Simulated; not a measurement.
# V_P in BP (F-43m), charge +1, part 2 of 2

One charge state (+1) of a vacancy in BP (F-43m), run in a cell of 54 host atoms with 1 P taken out.

Plane-wave PAW DFT, r2SCAN; relaxation and single points of a defect supercell at fixed charge in a uniform background.

So far: The structure; Relaxation, r2SCAN.

**3. Single point on the relaxed structure**

Level of this step: plane-wave PAW DFT, r2SCAN; single point of a charged defect supercell on the structure relaxed with r2SCAN; PAW set soft_1.

This run also reports how far each state near the gap is spread.

qp1.point/input.yaml

```yaml
crystal:
  checkpoint: "../qp1.relax.run"
  host: checkpoint
total_charge: 1
basis:
  ecutwfc: 500
  xc_grid: 2
hamiltonian:
  xc: r2scan
  pseudopotentials: { kind: paw, paw: { folder: soft_1 } }
kpoints:
  mp_grid: { grid: [2, 2, 2], shift: [0.5, 0.5, 0.5] }
scf:
  occupations: { method: fixed }
  max_iter: 80
output:
  forces: true
  eigenvalues: true
  charged_corrections:
    epsilon: 9.31
    static_epsilon: 9.42
    defect_position: [0.25, 0.583333, 0.583333]
  eigenstates: { localisation: true }
  populations: true
  band_densities: [{ bands: [v1, v1] }, { bands: [c1, c1] }]
  write_density: true
  write_potential: true
  volumetric_format: npy
checkpoint:
  read: "../qp1.relax.run"
  write: "../qp1.point.run"
  compress: false
  write_wavefunctions: false
  write_every: 100000
```

Command:

```bash
$ dft run input.yaml --threads 4 --pin off --max-ram 7536MiB --backend cpu --events-out ev --progress --plain --runs-dir out
```

Numbers of over 12 decimals in the logs are rounded to 6 here.

What it wrote:

```text
[...]
crystal.checkpoint: the structure is that of <dir>, a `relax` run, at its step 5: its result, under r2scan at a charge of 1 e; 53 atoms read, 0 with a starting moment; crystal.structure_sha256 for this input is
[...]
Crystal: 53 atoms, lattice volume = 688.559 Å³
Basis set: ecut = 500 eV, 17477 PW (Γ), exchange–correlation on 150×150×150 points (8 copies of the dense FFT grid, shifted against one another)
Bands: 158, of which v1, the nominal top of the filled ones, is band 105 counted from 1 (104 counted from 0)
Symmetry: 1 space group operations
[...]
k-points: 4 of 8 (time reversal used)
[...]
SCF iter   1: F=—  HF=-23991.784966 eV  |F-HF|=—  |Δ(HF+E_count)|=         —  Δρ=1.39e-6  dr2=1.54e-8  dr2_τ=1.21e-10  ethr=2.33e-11  ⟨swp⟩=3.0  Hψ=1470  notcnv=0
[...]
SCF iter   2: F=-23991.784966 eV  HF=-23991.784966 eV  |F-HF|=9.30e-9  |Δ(HF+E_count)|=   1.12e-8  Δρ=9.39e-7  dr2=7.51e-9  dr2_τ=4.64e-11  ethr=7.35e-12  ⟨swp⟩=9.8  Hψ=3115  notcnv=0
SCF 1 converged in 2 iterations: F = -23991.784966 eV  dr2 = 7.51e-9
[...]
SCF converged after 2 iterations
Free energy (F): -23991.784966 eV
[...]
Internal energy: -23991.784966 eV  (E = F + TS)
E sigma→0 (E₀):  -23991.784966 eV
Fermi energy:    7.701098 eV
[...]
--- Forces (eV/Å), atoms counted from 1 ---
  atom   1  B     -0.00160033     0.00187137     0.00142610
  atom   2  P     -0.00029073    -0.00108183    -0.00131441
  [... 8 atoms left out ...]
  atom  11  P      0.00031555    -0.00049839    -0.00462704
  [... 1 atom left out ...]
  atom  13  P      0.00332041    -0.00154402     0.00348341
  [... 1 atom left out ...]
  atom  15  P     -0.00139843    -0.00354193    -0.00014207
  atom  16  B      0.00070919    -0.00069030     0.00212389
  [... 10 atoms left out ...]
  atom  27  P     -0.00532242     0.00039198     0.00097540
  atom  28  B      0.00361042    -0.00272016     0.00621482
  [... 3 atoms left out ...]
  atom  32  B     -0.00603809    -0.00441875     0.00807391
  [... 1 atom left out ...]
  atom  34  B      0.01144778     0.01019600     0.01357010
  [... 12 atoms left out ...]
  atom  47  P      0.00484469     0.00214237    -0.00272060
  [... 3 atoms left out ...]
  atom  51  P      0.00227069    -0.00203991     0.00219221
  [... 2 atoms left out ...]
  max |Σ_I F_I| component: 2.94e-3 eV/Å
--- Charged-cell corrections in eV (Makov–Payne, q = +1.000 e, ε = 9.310 of the electrons, 9.420 with the ions) ---
[...]
E_corr1          = +0.252948  (monopole, q²α_M/2εL)
  F Makov-Payne    = n/a  (the rows are of the electrons' constant alone; dft place-levels tells what screens the charge)
[...]
--- Band table (eV) ---
[...]
[... further k-points left out ...]
--- Löwdin populations: 53 sites ---
  site symbol       q [e]
     0      B      3.5515
     1      P      4.3643
  [... 8 atoms left out ...]
    10      P      4.3349
  [... 1 atom left out ...]
    12      P      4.3362
  [... 1 atom left out ...]
    14      P      4.3349
    15      B      3.4134
  [... 10 atoms left out ...]
    26      P      4.3350
    27      B      3.4130
  [... 3 atoms left out ...]
    31      B      3.4139
  [... 1 atom left out ...]
    33      B      3.4477
  [... 12 atoms left out ...]
    46      P      4.3361
  [... 3 atoms left out ...]
    50      P      4.3361
  [... 2 atoms left out ...]
  spilling = 0.008203 (of n_electrons = 210.000000)
--- Band densities, each state counted as filled ---
  window                                       electrons  max residual (eV)  cut levels
  bands: [v1, v1]                               2.000000             2.0e-9           1
  bands: [c1, c1]                               2.000000             5.4e-5           0
```

Run time: 28 s. Hardware: 4 threads of Arm Neoverse V1, shared host; peak memory 2.7 GiB.

From eigenstates.tsv, first k-point; energies on the run's zero. The participation number counts the atoms that a state is spread over, of 53; bands count from 0.

```
spin  band  energy (eV)  occupation  participation  largest share on  share
both    99        6.475        2.00           47.8               B10   0.03
both   100        6.475        2.00           47.8               B26   0.03
both   101        6.553        2.00           44.9                B9   0.04
both   102        7.065        2.00           10.4               B32   0.15
both   103        7.241        2.00           45.7                B9   0.03
both   104        7.241        2.00           45.7                B9   0.03
both   105        9.073        0.00            6.9               B34   0.36
both   106        9.394        0.00           11.9               B28   0.23
both   107        9.395        0.00           11.9               B32   0.25
both   108        9.771        0.00           45.6               B16   0.05
both   109        9.771        0.00           45.6               B28   0.06
```

Under r2SCAN at the first k-point of a 2×2×2 shifted mesh, the highest filled state is spread over 46 of 53 atoms, and the lowest empty one, 1.83 eV above it, is spread over 7 of 53 atoms.

Löwdin populations of the atoms near the centre, and their excess over far atoms of the same element, which can also hold differences between inequivalent host sites (the log counts sites from 0):

```
atom  distance from the centre (Å)  electrons  excess
 B34                          2.29      3.448  -0.092
 B32                          2.32      3.414  -0.125
 B16                          2.32      3.413  -0.126
 B28                          2.33      3.413  -0.126
 P15                          3.29      4.335  -0.025
 P11                          3.29      4.335  -0.025
 P27                          3.29      4.335  -0.025
 P51                          3.30      4.336  -0.024
```

Smooth density of the highest filled band in the ac plane at fractional y = 0.583, through the centre, with atoms of P within 0.45 Å of it.

Ten steps, logarithmic in the rise over the least value, from '0' (0.02 × 1e-2 Å⁻³) to '9' (4.28 × 1e-2 Å⁻³), each cell a mean:
```
4555544666554443222356676313
2334442344333332012224455312
2111232245321121122111234422
4322334446543101344211235544
5554456654555321244311245544
6776667776456531244431245544
8887777899755653245553345544
8998777899975565356666545544
7898877889997455456776665434
6778777788887643256666665324
4566777777777642235555455323
3345667777776532454333322344
4223467788776422355321110245
5421356889876421355531000135
5543246789987531245543210014
4555435678876542234554432002
1345543444554443223344443100
0123442234445553112123343100
1001234445555554355311122122
3100135665444444567531001244
4210135665433322467653100244
4321235666421111356654310134
5542245677642211245666542124
5554445677654332224566665223
```
Columns run along a (9.9 Å), rows up along c (9.9 Å). Atoms in or near the plane, at fractional coordinates: P at (0.25, 0.25), P at (0.25, 0.92), P at (0.58, 0.25), P at (0.58, 0.58), P at (0.58, 0.92), P at (0.92, 0.25), P at (0.92, 0.58), P at (0.92, 0.92).

Smooth density of the lowest empty band in the ac plane at fractional y = 0.583, through the centre, with atoms of P within 0.45 Å of it.

Values in units of 1e-2 Å⁻³, 13 rows by 16 columns, each cell a mean:
```
0.2 0.2 0.1 0.2 0.9 0.8 0.3 0.1 0.1 0.0 0.1 0.3 0.5 0.7 0.2 0.2
0.3 0.1 0.1 0.3 0.3 0.4 0.2 0.1 0.0 0.0 0.0 0.0 0.1 0.4 0.4 0.2
1.4 0.8 0.3 0.6 1.1 0.5 0.6 0.4 0.1 0.1 0.1 0.1 0.1 0.5 0.6 0.3
3.5 3.0 0.9 0.6 1.9 2.9 1.0 0.5 0.3 0.2 0.5 0.6 0.3 0.3 0.7 0.4
2.5 3.7 1.6 0.5 0.8 2.6 2.7 0.8 0.3 0.5 1.2 1.3 1.2 0.9 0.4 0.3
0.6 1.2 1.1 0.6 0.4 0.6 1.0 0.9 0.5 0.2 0.8 0.7 0.6 1.1 0.5 0.2
0.2 0.2 0.4 0.7 1.3 1.3 0.6 0.3 0.1 0.1 0.1 0.1 0.1 0.1 0.2 0.2
0.3 0.2 0.2 0.7 2.3 4.2 2.9 0.9 0.2 0.1 0.2 0.2 0.0 0.0 0.0 0.1
0.2 0.3 0.2 0.3 0.8 2.2 2.4 1.2 0.5 0.1 0.3 0.2 0.1 0.0 0.0 0.0
0.0 0.1 0.1 0.2 0.2 0.4 0.4 0.4 0.3 0.1 0.2 0.1 0.0 0.0 0.0 0.0
0.0 0.0 0.1 0.7 1.2 0.5 0.5 0.6 0.5 0.4 0.7 0.3 0.1 0.0 0.0 0.0
0.1 0.0 0.0 0.3 1.1 1.0 0.2 0.1 0.1 0.2 0.9 1.2 0.4 0.1 0.0 0.1
0.3 0.2 0.1 0.5 1.1 1.2 0.5 0.1 0.0 0.1 0.5 1.4 1.2 0.6 0.1 0.2
```
Columns run along a (9.9 Å), rows up along c (9.9 Å). Atoms in or near the plane, at fractional coordinates: P at (0.25, 0.25), P at (0.25, 0.92), P at (0.58, 0.25), P at (0.58, 0.58), P at (0.58, 0.92), P at (0.92, 0.25), P at (0.92, 0.58), P at (0.92, 0.92).

Valence density in the ac plane at fractional y = 0.583, through the centre, with atoms of P within 0.45 Å of it. It is the smooth field of the valence electrons, not physical close to the nuclei.

Values in e/Å³, 13 rows by 16 columns, each cell a mean:
```
0.49 0.39 0.66 0.49 0.54 0.58 0.37 0.55 0.64 0.42 0.67 0.41 0.44 0.69 0.39 0.66
0.45 0.17 0.24 0.45 0.46 0.56 0.23 0.18 0.42 0.44 0.58 0.32 0.15 0.34 0.48 0.52
0.42 0.12 0.05 0.17 0.49 0.60 0.27 0.09 0.13 0.41 0.64 0.34 0.11 0.11 0.34 0.64
0.36 0.14 0.04 0.05 0.15 0.35 0.41 0.33 0.27 0.32 0.45 0.43 0.30 0.26 0.34 0.46
0.40 0.14 0.05 0.03 0.05 0.12 0.30 0.60 0.65 0.55 0.62 0.44 0.50 0.67 0.53 0.69
0.44 0.13 0.04 0.03 0.03 0.04 0.08 0.25 0.51 0.28 0.56 0.34 0.23 0.48 0.35 0.44
0.47 0.13 0.04 0.04 0.04 0.04 0.04 0.05 0.19 0.54 0.69 0.32 0.09 0.12 0.41 0.71
0.46 0.26 0.15 0.14 0.15 0.16 0.15 0.14 0.15 0.28 0.47 0.39 0.21 0.15 0.22 0.42
0.47 0.48 0.58 0.51 0.55 0.46 0.41 0.51 0.53 0.56 0.55 0.46 0.51 0.57 0.52 0.58
0.48 0.30 0.54 0.45 0.39 0.63 0.37 0.48 0.62 0.27 0.62 0.38 0.34 0.62 0.31 0.54
0.45 0.14 0.14 0.40 0.61 0.58 0.23 0.13 0.32 0.55 0.64 0.32 0.11 0.21 0.48 0.65
0.46 0.19 0.10 0.16 0.40 0.51 0.26 0.11 0.12 0.30 0.53 0.36 0.14 0.10 0.22 0.50
0.46 0.43 0.41 0.40 0.45 0.47 0.45 0.42 0.40 0.44 0.48 0.45 0.42 0.41 0.42 0.47
```
Columns run along a (9.9 Å), rows up along c (9.9 Å). Atoms in or near the plane, at fractional coordinates: P at (0.25, 0.25), P at (0.25, 0.92), P at (0.58, 0.25), P at (0.58, 0.58), P at (0.58, 0.92), P at (0.92, 0.25), P at (0.92, 0.58), P at (0.92, 0.92).

From the caveats of place-levels on the r2SCAN run of this state at a 2×2×2 shifted mesh, each cut to its opening words:

- charge +1: its alignment with the host at atomic sites is doubtful: the mean over the far sites moves by -0.1537 eV from their farther parts to their nearer, more than [...]

**4. Summary of results**

```
charge                                                                 : +1
total moment                                                           : none, the run has no spin polarisation
energy gained in the first finished relaxation of this state as set up : 2.10 eV, from the randomly displaced start
largest displacement from the ideal sites                              : 0.30 Å
atoms nearest to the centre                                            : B 2.29, B 2.32, B 2.32, B 2.33, P 3.29, P 3.29, P 3.29, P 3.30, P 3.30, P 3.30, P 3.30, P 3.30, P 3.30, P 3.31 Å
correction by place-levels, image charge and alignment (r2SCAN)        : -0.20 eV
highest filled state at the first k-point                              : spread over 46 of 53 atoms
lowest empty state at the first k-point                                : 1.83 eV above it, spread over 7 of 53 atoms
```

What this shows: At charge +1 the cell relaxes by 2.10 eV from its start (a figure that depends in part on that start) in its first finished relaxation; after the last one (r2SCAN) atoms stand up to 0.30 Å from the ideal sites; at the first k-point the highest filled state is spread over 46 of 53 atoms and the lowest empty one lies 1.83 eV above it. place-levels (r2SCAN) holds charge +1 at 0 μB (lowest) and 2 μB (0.55 eV over the lowest), and puts (+2/+1) at -0.19 eV (with band filling) (no change of the lowest state) and (+1/0) at 0.75 eV above the valence top, with a gap of 1.53 eV. The energy fell by 2.100 eV from the randomly displaced start; against the sites as typed, B28 ends farthest off, by 0.30 Å, once the mean shift is taken out. Against a neutral run at the same places, place-levels reads the difference in charge as narrow (1.32 Å where it is widest against the cell, wide from 1.40 Å); the carrier so read can be that of either run. Keep in mind: r2SCAN makes the gap too small and tends to spread out bound carriers.

[Logs are printed without paths, hosts, clocks, repeated set-up lines and the standing remarks that a program may print on its own settings, such as how far it seeks lower states.]

[Hosts, paths, dates, database ids (printed as entryN), source tags and the programs' standing remarks are cut or masked in the printed files.]

[A defect's name tells the site on which it was built; relaxed atoms can leave that site.]

[For some hosts the program warned that the k-mesh of the response run may be too coarse for force constants and the static dielectric constant; such warnings are not shown here.]
